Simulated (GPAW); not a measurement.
# LiPd (P-6m2): the Li K absorption edge, part 2 of 3

Aim: the near-edge shape at the Li K edge of LiPd (P-6m2), and what the core hole does to it.

GPAW 26.7.0; X-ray absorption from dipole matrix elements to empty bands, plane-wave PAW LDA.

So far. Step 2 (Ground state of the crystal): The mesh shows no gap, so the system is treated as a metal and the core electron is put at the Fermi level (neutral cell). Step 3 (Spectrum without a core hole, Li atom 2): Main maxima below 24 eV (height): 2.2 eV (0.96), 3.9 eV (0.73), 7.1 eV (0.90) and 12.3 eV (1.87). A K edge sees empty p states on the absorber.

## (5) Spectrum with XCH, Li atom 2

The holes are 6.3 Å apart. In GPAW the data set carries the hole's charge, so charge=0 means a charged cell and charge=-1 a neutral one. The excited electron is kept in the cell, where it fills the lowest empty states and screens the hole. After the field has converged, empty bands are computed with the density fixed and the dipole matrix elements are summed.

Input file xas.py:

```python
import numpy as np
from ase import Atoms
from ase.parallel import parprint, paropen
from gpaw import GPAW, PW, FermiDirac, Mixer, MixerDif, setup_paths
from gpaw.test import gen
setup_paths.insert(0, '.')
gen('Li', name='fch1s', xcname='LDA', corehole=(1, 0, 1), write_xml=True)
from gpaw.mpi import world
world.barrier()

atoms = Atoms('Pd8Li8',
    cell=[[0, -4.7931042, -4.1306],
     [0, 4.7931042, -4.1306],
     [5.5346, 0, 4.1306]],
    scaled_positions=[[0.58333333, 0.91666667, 0],
     [0.08333333, 0.41666667, 0],
     [0.83333333, 0.16666667, 0.5],
     [0.45833333, 0.29166667, 0.25],
     [0.20833333, 0.04166667, 0.75],
     [0.33333333, 0.66666667, 0.5],
     [0.95833333, 0.79166667, 0.25],
     [0.70833333, 0.54166667, 0.75],
     [0, 0, 0],
     [0.5, 0.5, 0],
     [0.25, 0.25, 0.5],
     [0.875, 0.375, 0.25],
     [0.625, 0.125, 0.75],
     [0.75, 0.75, 0.5],
     [0.375, 0.875, 0.25],
     [0.125, 0.625, 0.75]],
    pbc=True)
atoms.calc = calc = GPAW(legacy_gpaw=True, mode=PW(500, force_complex_dtype=True), xc='LDA', setups={8: 'fch1s'},
    kpts={'size': (4, 4, 4), 'gamma': True}, occupations=FermiDirac(0.1),
    charge=-1, mixer=Mixer(0.1, 5, 50), maxiter=150,
    convergence={'density': 0.0001, 'eigenstates': 1e-6}, txt='scf.txt')
energy = atoms.get_potential_energy() + calc.get_reference_energy()
ef = calc.get_fermi_level()
out = dict(energy=energy, fermi=ef, forces=atoms.get_forces().tolist())
parprint(f'all-electron energy {energy:.4f} eV, Fermi level {ef:.4f} eV')
ev = np.array([[calc.get_eigenvalues(k, s) for k in range(len(calc.get_ibz_k_points()))] for s in range(calc.get_number_of_spins())])
out['homo'], out['lumo'], out['counts'] = ev[ev < ef].max(), ev[ev > ef].min(), sorted(set((ev < ef).sum((0, 2)).tolist()))
out['filled'] = (ev[:, 0] < ef).sum(1).tolist()

from ase.units import Ha
from gpaw.xas import dipole_matrix_elements
nb = int(calc.get_number_of_electrons() / 2) + 173
top, nb = nb, nb + 8 + nb // 12
nscf = calc.fixed_density(kpts={'size': (4, 4, 4), 'gamma': True}, nbands=nb,
    convergence={'bands': top, 'eigenstates': 5e-3}, maxiter=60, txt='nscf.txt')
cell = atoms.cell.array
ops = [cell.T @ U.T @ np.linalg.inv(cell.T) for U in nscf.wfs.kd.symmetry.op_scc]
E = np.arange(-6, 34, 0.1)
fwhm = np.interp(E, [4, 25], [0.9, 3.5])
Y, X, zero, highest = 0, 0, 1e9, 1e9
for spin in range(nscf.get_number_of_spins()):
    wfs = nscf.wfs
    mine = wfs.bd.get_slice()  # this rank's bands
    A = dipole_matrix_elements(wfs.setups[8])
    eps = np.zeros((wfs.kd.nibzkpts, nb))
    d = np.zeros((3, A.shape[1], wfs.kd.nibzkpts, nb), complex)
    for kpt in wfs.kpt_u:
        if kpt.s == spin and 8 in kpt.P_ani:
            eps[kpt.k, mine] = kpt.eps_n * Ha
            d[:, :, kpt.k, mine] = (kpt.weight * wfs.nspins / 2) ** 0.5 * np.inner(A, kpt.P_ani[8])
    world.sum(eps)
    world.sum(d)
    T = np.einsum('amkn,bmkn->abkn', d, d.conj()).real
    T = sum(np.einsum('ai,ijkn,bj->abkn', R, T, R) for R in ops) / len(ops)
    empty = eps > ef
    zero, highest = min(zero, eps[empty].min()), min(highest, eps[:, top - 1].min())
    lines = [(eps, T, empty)] if spin == 0 else lines + [(eps, T, empty)]
for eps, T, empty in lines:
    f = np.einsum('aakn->akn', T).reshape(3, -1)
    x = eps.ravel() - zero
    w = np.interp(x, E, fwhm) / 2.35482
    g = np.exp(-0.5 * ((E[:, None] - x) / w) ** 2) / (w * (2 * np.pi) ** 0.5)
    Y = Y + (f * empty.ravel()) @ g.T
    X = X + (f * ~empty.ravel()) @ g.T
out.update(E=E.round(2).tolist(), xas=Y.tolist(), xes=X.tolist(), zero=zero, valid=highest - zero, nk=len(eps), nb=nb)
for i in range(0, len(E), 10):
    parprint(f'{E[i]:7.2f}', *(f'{v:10.3e}' for v in Y[:, i]))
import json
with paropen('out.json', 'w') as f:
    json.dump(out, f)
```

Launch:

```
$ OMP_NUM_THREADS=1 mpirun -n 4 gpaw python xas.py
```

Numbers of over 12 decimals in the logs are rounded to 6 here.

The log of the run:

```text
Input parameters:
  charge: -1
  convergence: {density: 0.0001,
                eigenstates: 1e-06}
  kpts: {gamma: True,
         size: (4, 4, 4)}
  maxiter: 150
  mixer: {backend: pulay,
          beta: 0.1,
          method: separate,
          nmaxold: 5,
          weight: 50}
  mode: {ecut: 500.0,
         force_complex_dtype: True,
         name: pw}
  occupations: {fixmagmom: False,
                name: fermi-dirac,
                width: 0.1}
  setups: {8: fch1s}

Initialize ...

[... PAW data sets ...]

Reference energy: -1098314.106549  # eV

Spin-paired calculation

[... convergence settings ...]
Symmetries present (total): 4
  [... symmetry matrices ...]

64 k-points: 4 x 4 x 4 Monkhorst-Pack grid + [1/8,1/8,1/8]
18 k-points in the irreducible part of the Brillouin zone
       k-points in crystal coordinates                weights
   0:     0.00000000    0.00000000    0.00000000          1/64
   1:     0.00000000    0.00000000    0.25000000          2/64
   2:     0.00000000    0.00000000    0.50000000          1/64
   3:     0.25000000   -0.25000000    0.00000000          2/64
   4:     0.25000000   -0.25000000    0.25000000          4/64
   5:     0.25000000   -0.25000000    0.50000000          2/64
   6:     0.25000000    0.00000000    0.00000000          8/64
   7:     0.25000000    0.00000000    0.50000000          8/64
   8:     0.25000000    0.25000000   -0.25000000          2/64
   9:     0.25000000    0.25000000    0.25000000          2/64
          ...
  17:     0.50000000    0.50000000    0.50000000          1/64

Wave functions: Plane wave expansion
  Cutoff energy: 500.000 eV
  Number of coefficients (min, max): 5542, 5584
  Pulay-stress correction: 0.000000 eV/Ang^3 (de/decut=0.000000)
  Using FFTW library
  Wavefunction extrapolation:
    Improved wavefunction reuse through dual PAW basis

Occupation numbers: Fermi-Dirac:
  width: 0.1000  # eV

Eigensolver
   Davidson(niter=2)

Densities:
  Coarse grid: 36*36*36 grid
  Fine grid: 72*72*72 grid
  Total Charge: 0.000000

Density mixing:
  Method: separate
  Backend: pulay
  Linear mixing parameter: 0.1
  old densities: 5
  Width of damping distribution: 1.1
  Damping of long wavelength oscillations: 50

[... Hamiltonian set-up ...]
Number of atoms: 16
Number of atomic orbitals: 128
Number of bands in calculation: 87
Number of valence electrons: 137
Bands to converge: occupied

... initialized

Initializing position-dependent things.

Density initialized from atomic densities
Creating initial wave functions:
  87 bands from LCAO basis set

                   PdLi

         Li     Li
          Pd     PLi

            PdLi   Pd
              Pd
         Li     Li
          PLi

            Pd

Atomic positions and initial magnetic moments

Positions:
   0 Pd     0.000000    1.597701   -6.195900    ( 0.0000,  0.0000,  0.0000)
   1 Pd     0.000000    1.597701   -2.065300    ( 0.0000,  0.0000,  0.0000)
   2 Pd     2.767300   -3.195403   -2.065300    ( 0.0000,  0.0000,  0.0000)
   3 Pd     1.383650   -0.798851   -2.065300    ( 0.0000,  0.0000,  0.0000)
   4 Pd     4.150950   -0.798851    2.065300    ( 0.0000,  0.0000,  0.0000)
   5 Pd     2.767300    1.597701   -2.065300    ( 0.0000,  0.0000,  0.0000)
   6 Pd     1.383650   -0.798851   -6.195900    ( 0.0000,  0.0000,  0.0000)
[...]
13 Li     2.767300    0.000000   -4.130600    ( 0.0000,  0.0000,  0.0000)
  14 Li     1.383650    2.396552   -4.130600    ( 0.0000,  0.0000,  0.0000)
  15 Li     4.150950    2.396552    0.000000    ( 0.0000,  0.0000,  0.0000)

Unit cell:
           periodic     x           y           z      points  spacing
  1. axis:    yes    0.000000   -4.793104   -4.130600    36     0.1513
  2. axis:    yes    0.000000    4.793104   -4.130600    36     0.1513
  3. axis:    yes    5.534600    0.000000    4.130600    36     0.1537

  Lengths:   6.327377   6.327377   6.906059
  Angles:  112.982884 112.982884  98.491807

Effective grid spacing dv^(1/3) = 0.1675

iter:   1  -119.816448
iter:   2   -86.415343   -0.35  -0.84
iter:   3   -76.798596   -0.05  -1.08
iter:   4   -76.292834   -1.61  -1.65
iter:   5   -76.353707   -1.68  -1.69
iter:   6   -75.848119   -1.97  -1.69
iter:   7   -75.833668   -2.28  -2.24
iter:   8   -75.857382c  -2.70  -2.56
iter:   9   -75.818132c  -3.11  -2.45
iter:  10   -75.819601c  -3.35  -3.06
iter:  11   -75.817899c  -4.24  -3.10
iter:  12   -75.817970c  -5.38  -3.55
iter:  13   -75.817894c  -5.78  -3.55
iter:  14   -75.817863c  -5.36  -3.54
iter:  15   -75.817887c  -6.38c -3.62
iter:  16   -75.817958c  -6.06c -3.61
iter:  17   -75.817892c  -5.78  -3.60
iter:  18   -75.817826c  -5.45  -3.74
iter:  19   -75.817881c  -6.07c -4.00
iter:  20   -75.817894c  -6.96c -4.58c

Converged after 20 iterations.

Dipole moment: (0.000000, -0.678716, 0.000000) |e|*Ang

Energy contributions relative to reference atoms: (reference = -1098314.106549)

Kinetic:        -15.770112
Potential:      -20.445748
External:        +0.000000
XC:             -37.906375
Entropy (-ST):   -0.183623
Local:           -1.603847
SIC:             +0.000000
--------------------------
Free energy:    -75.909705
Extrapolated:   -75.817894

Showing only first 2 kpts
 Kpt  Band  Eigenvalues  Occupancy
  0    66      5.71779    1.33000
  0    67      5.71892    1.32495
  0    68      5.73648    1.24433
  0    69      5.85142    0.68571

  1    66      4.97670    1.99939
  1    67      5.39053    1.96252
  1    68      5.79171    0.97325
[...]
Fermi level: 5.78636

No gap
No difference between direct/indirect transitions

Forces in eV/Ang:
  0 Pd    0.00000   -0.28120   -0.61229
  1 Pd    0.00000   -0.28120    0.61229
  2 Pd    0.00000    0.05430    0.00000
  3 Pd   -0.19253    0.10906    0.62338
  4 Pd    0.19253    0.10906    0.62338
  5 Pd    0.00000    0.05430    0.00000
  6 Pd   -0.19253    0.10906   -0.62338
[...]
13 Li    0.09621    0.04334    0.00000
 14 Li    0.05331    0.06895   -0.00000
 15 Li   -0.05331    0.06895   -0.00000
Scalar-relativistic atomic LDA calculation for Li (Lithium, Z=3)
Core hole in 1s state (1s occupation: 1.0)
300 radial gridpoints.
|------------------------------------------------|
|------------------------------------------------|
[... the atom generator's iteration count ...]

Energy contributions:
-------------------------
Kinetic:       +4.802428
XC:            -0.868730
Potential:     -8.792701
-------------------------
Total:         -4.859003

state      eigenvalue         ekin         rmax
-----------------------------------------------
1s^1.0 :    -3.111117     4.172383        0.342
2s^1.0 :    -0.451969     0.630045        2.146
2p^0.0 :    -0.373048     0.566752        1.896
-----------------------------------------------
(units: Bohr and Hartree)

Generating PAW setup
Kinetic energy of the core from tauc = 4.172937
Cutoffs:
rc(s)=2.000
rc(p)=2.000
rc(d)=2.000
rc(vbar)=1.800
rc(comp)=2.000
rc(nct)=2.000

Kinetic energy of the core states: 4.172383
Charge: 1.0
Core electrons: 1.0
Valence electrons: 1.0
Pseudo-core charge: 0.040575
Shape function alpha=2.500
Pseudo-electron charge 1.068451
state    eigenvalue         norm
--------------------------------
2s(1) :    -0.451969     1.027876
*s    :     0.548031
2p(0) :    -0.373048     0.945113
*p    :     0.626952
*d    :     0.000000
--------------------------------

Diagonalizing with gridspacing h=0.050

state   all-electron     PAW
-------------------------------
2s:      -0.451969    -0.451984
2p:      -0.373048    -0.373160
*d:                   -0.093511
*f:                   -0.020693
-------------------------------
<dir> UserWarning: Initial realspace grid (35,35,36) inconsistent with symmetries.
  warnings.warn(
<dir> UserWarning: Using symmetrized grid: (36,36,36).

  warnings.warn('Using symmetrized grid: ({},{},{}).\n'.format(*N_c))
<dir> UserWarning: Initial realspace grid (35,35,36) inconsistent with symmetries.
  warnings.warn(
<dir> UserWarning: Using symmetrized grid: (36,36,36).

  warnings.warn('Using symmetrized grid: ({},{},{}).\n'.format(*N_c))
<dir> UserWarning: Initial realspace grid (35,35,36) inconsistent with symmetries.
  warnings.warn(
<dir> UserWarning: Using symmetrized grid: (36,36,36).

  warnings.warn('Using symmetrized grid: ({},{},{}).\n'.format(*N_c))
<dir> UserWarning: Initial realspace grid (35,35,36) inconsistent with symmetries.
  warnings.warn(
<dir> UserWarning: Using symmetrized grid: (36,36,36).

  warnings.warn('Using symmetrized grid: ({},{},{}).\n'.format(*N_c))
all-electron energy -1098389.9244 eV, Fermi level 5.7864 eV
[...]
31.00  1.707e-03  1.698e-03  1.961e-03
  32.00  1.762e-03  1.752e-03  1.768e-03
  33.00  1.729e-03  1.711e-03  1.445e-03
```

It took 4 min on 4 MPI ranks of Intel Xeon Platinum 8488C (Sapphire Rapids), shared host; peak memory 0.6 GiB; 16 min of CPU time.

The Li K spectrum, Li atom 2, excited-electron core hole (neutral cell) (energy from the lowest empty level; intensity scaled to a mean of 1 over the first 20 eV; polarised curves are means over the symmetry-equivalent atoms):

```csv
E (eV),isotropic,ε ⊥ c,ε ∥ c
-2.0,0.00,0.00,0.00
-1.5,0.00,0.00,0.00
-1.0,0.00,0.00,0.00
-0.5,0.09,0.10,0.05
0.0,0.48,0.59,0.28
0.5,1.06,1.30,0.57
1.0,1.32,1.63,0.71
1.5,1.32,1.54,0.89
2.0,1.15,1.20,1.06
2.5,0.88,0.83,0.96
3.0,0.63,0.55,0.79
3.5,0.71,0.69,0.76
4.0,0.79,0.83,0.72
4.5,0.59,0.64,0.47
5.0,0.57,0.66,0.39
5.5,0.87,0.98,0.65
6.0,1.19,1.30,0.98
6.5,1.31,1.39,1.17
7.0,1.32,1.34,1.26
7.5,1.31,1.33,1.27
8.0,1.33,1.34,1.32
8.5,1.36,1.31,1.45
9.0,1.43,1.31,1.68
9.5,1.53,1.39,1.80
10.0,1.61,1.54,1.76
10.5,1.67,1.68,1.66
11.0,1.64,1.68,1.57
11.5,1.48,1.48,1.50
12.0,1.25,1.16,1.43
12.5,1.03,0.89,1.33
13.0,0.90,0.75,1.20
13.5,0.83,0.72,1.05
14.0,0.81,0.76,0.91
14.5,0.80,0.80,0.82
15.0,0.77,0.77,0.77
15.5,0.72,0.70,0.75
16.0,0.66,0.63,0.71
16.5,0.62,0.60,0.65
17.0,0.61,0.63,0.57
17.5,0.63,0.68,0.51
18.0,0.64,0.73,0.48
18.5,0.66,0.75,0.47
19.0,0.65,0.74,0.48
19.5,0.63,0.71,0.49
20.0,0.61,0.67,0.49
20.5,0.58,0.63,0.48
21.0,0.55,0.59,0.46
21.5,0.52,0.56,0.44
22.0,0.49,0.53,0.43
22.5,0.48,0.50,0.42
23.0,0.46,0.49,0.42
23.5,0.45,0.47,0.42
24.0,0.45,0.46,0.44
24.5,0.46,0.45,0.48
25.0,0.47,0.44,0.52
25.5,0.48,0.44,0.57
26.0,0.49,0.44,0.61
26.5,0.50,0.44,0.63
27.0,0.51,0.45,0.64
27.5,0.52,0.45,0.65
28.0,0.53,0.47,0.65
28.5,0.54,0.49,0.65
29.0,0.56,0.51,0.66
29.5,0.58,0.53,0.67
30.0,0.60,0.56,0.69
30.5,0.62,0.58,0.70
31.0,0.63,0.60,0.69
31.5,0.63,0.61,0.67
32.0,0.62,0.62,0.62
```

Main maxima below 24 eV (height): 1.2 eV (1.34), 3.9 eV (0.80), 10.6 eV (1.68) and 18.6 eV (0.66). 

The total-energy difference is 56.31 eV. One term is added: -3.34 eV, since the hole is spin-paired here and a spin-polarised one costs that much less in the free atom (computed apart). The photon energy is then 52.97 eV. The tabulated edge of the element is 54.7 eV. The functional leaves an error in such absolute values: in the free atom LDA prices this hole 1.0 eV below PBE (computed apart), and PBE is itself good to a few eV.

## (6) Reference energy of the supercell

The mesh changes for the next run, so it gets a reference energy of its own.

Input file scf.py:

```python
import numpy as np
from ase import Atoms
from ase.parallel import parprint, paropen
from gpaw import GPAW, PW, FermiDirac, Mixer, MixerDif, setup_paths
from gpaw.test import gen
setup_paths.insert(0, '.')
gen('Li', name='nch1s', xcname='LDA', corehole=(1, 0, 0), write_xml=True)
from gpaw.mpi import world
world.barrier()

atoms = Atoms('Pd8Li8',
    cell=[[0, -4.7931042, -4.1306],
     [0, 4.7931042, -4.1306],
     [5.5346, 0, 4.1306]],
    scaled_positions=[[0.58333333, 0.91666667, 0],
     [0.08333333, 0.41666667, 0],
     [0.83333333, 0.16666667, 0.5],
     [0.45833333, 0.29166667, 0.25],
     [0.20833333, 0.04166667, 0.75],
     [0.33333333, 0.66666667, 0.5],
     [0.95833333, 0.79166667, 0.25],
     [0.70833333, 0.54166667, 0.75],
     [0, 0, 0],
     [0.5, 0.5, 0],
     [0.25, 0.25, 0.5],
     [0.875, 0.375, 0.25],
     [0.625, 0.125, 0.75],
     [0.75, 0.75, 0.5],
     [0.375, 0.875, 0.25],
     [0.125, 0.625, 0.75]],
    pbc=True)
atoms.calc = calc = GPAW(legacy_gpaw=True, mode=PW(500, force_complex_dtype=True), xc='LDA', setups={8: 'nch1s'},
    kpts={'size': (3, 3, 3), 'gamma': True}, occupations=FermiDirac(0.1),
    charge=0, mixer=Mixer(0.1, 5, 50), maxiter=150,
    convergence={'density': 0.0001, 'eigenstates': 1e-6}, txt='scf.txt')
energy = atoms.get_potential_energy() + calc.get_reference_energy()
ef = calc.get_fermi_level()
out = dict(energy=energy, fermi=ef, forces=atoms.get_forces().tolist())
parprint(f'all-electron energy {energy:.4f} eV, Fermi level {ef:.4f} eV')
ev = np.array([[calc.get_eigenvalues(k, s) for k in range(len(calc.get_ibz_k_points()))] for s in range(calc.get_number_of_spins())])
out['homo'], out['lumo'], out['counts'] = ev[ev < ef].max(), ev[ev > ef].min(), sorted(set((ev < ef).sum((0, 2)).tolist()))
out['filled'] = (ev[:, 0] < ef).sum(1).tolist()
import json
with paropen('out.json', 'w') as f:
    json.dump(out, f)
```

Launch:

```
$ OMP_NUM_THREADS=1 mpirun -n 4 gpaw python scf.py
```

The log of the run:

```text
Input parameters:
  convergence: {density: 0.0001,
                eigenstates: 1e-06}
  kpts: {gamma: True,
         size: (3, 3, 3)}
  maxiter: 150
  mixer: {backend: pulay,
          beta: 0.1,
          method: separate,
          nmaxold: 5,
          weight: 50}
  mode: {ecut: 500.0,
         force_complex_dtype: True,
         name: pw}
  occupations: {fixmagmom: False,
                name: fermi-dirac,
[...]
<dir> UserWarning: Initial realspace grid (35,35,36) inconsistent with symmetries.
  warnings.warn(
<dir> UserWarning: Using symmetrized grid: (36,36,36).

  warnings.warn('Using symmetrized grid: ({},{},{}).\n'.format(*N_c))
<dir> UserWarning: Initial realspace grid (35,35,36) inconsistent with symmetries.
  warnings.warn(
<dir> UserWarning: Using symmetrized grid: (36,36,36).

  warnings.warn('Using symmetrized grid: ({},{},{}).\n'.format(*N_c))
all-electron energy -1098446.2873 eV, Fermi level 5.6927 eV
[key lines of the parts left out:]
Converged after 15 iterations.
Dipole moment: (-0.000000, -0.682842, -0.000000) |e|*Ang
Free energy:    -64.862129
Fermi level: 5.69268
```

Wall time 61 s (4 MPI ranks); peak memory 0.34 GiB.

Reference energy: -1098446.287 eV with the cores included.

(Part 2 of 3 ends here.)

[Banner, clock and machine lines of the logs are left out without a mark of their own.]

[Logs are printed without paths, hosts, clocks, repeated set-up lines and the standing remarks that a program may print on its own settings, such as how far it seeks lower states.]

[Hosts, paths, dates, database ids (printed as entryN), source tags and the programs' standing remarks are cut or masked in the printed files.]

[Lists of maxima count a maximum above −3 eV only where it reaches 4 % of the highest in the window and stands out from its surroundings by 2 % of it (1.5 % where it reaches 55 %); shoulders and weaker maxima are passed over, and of the rest the first, up to two pre-edge ones and the few strongest are named.]
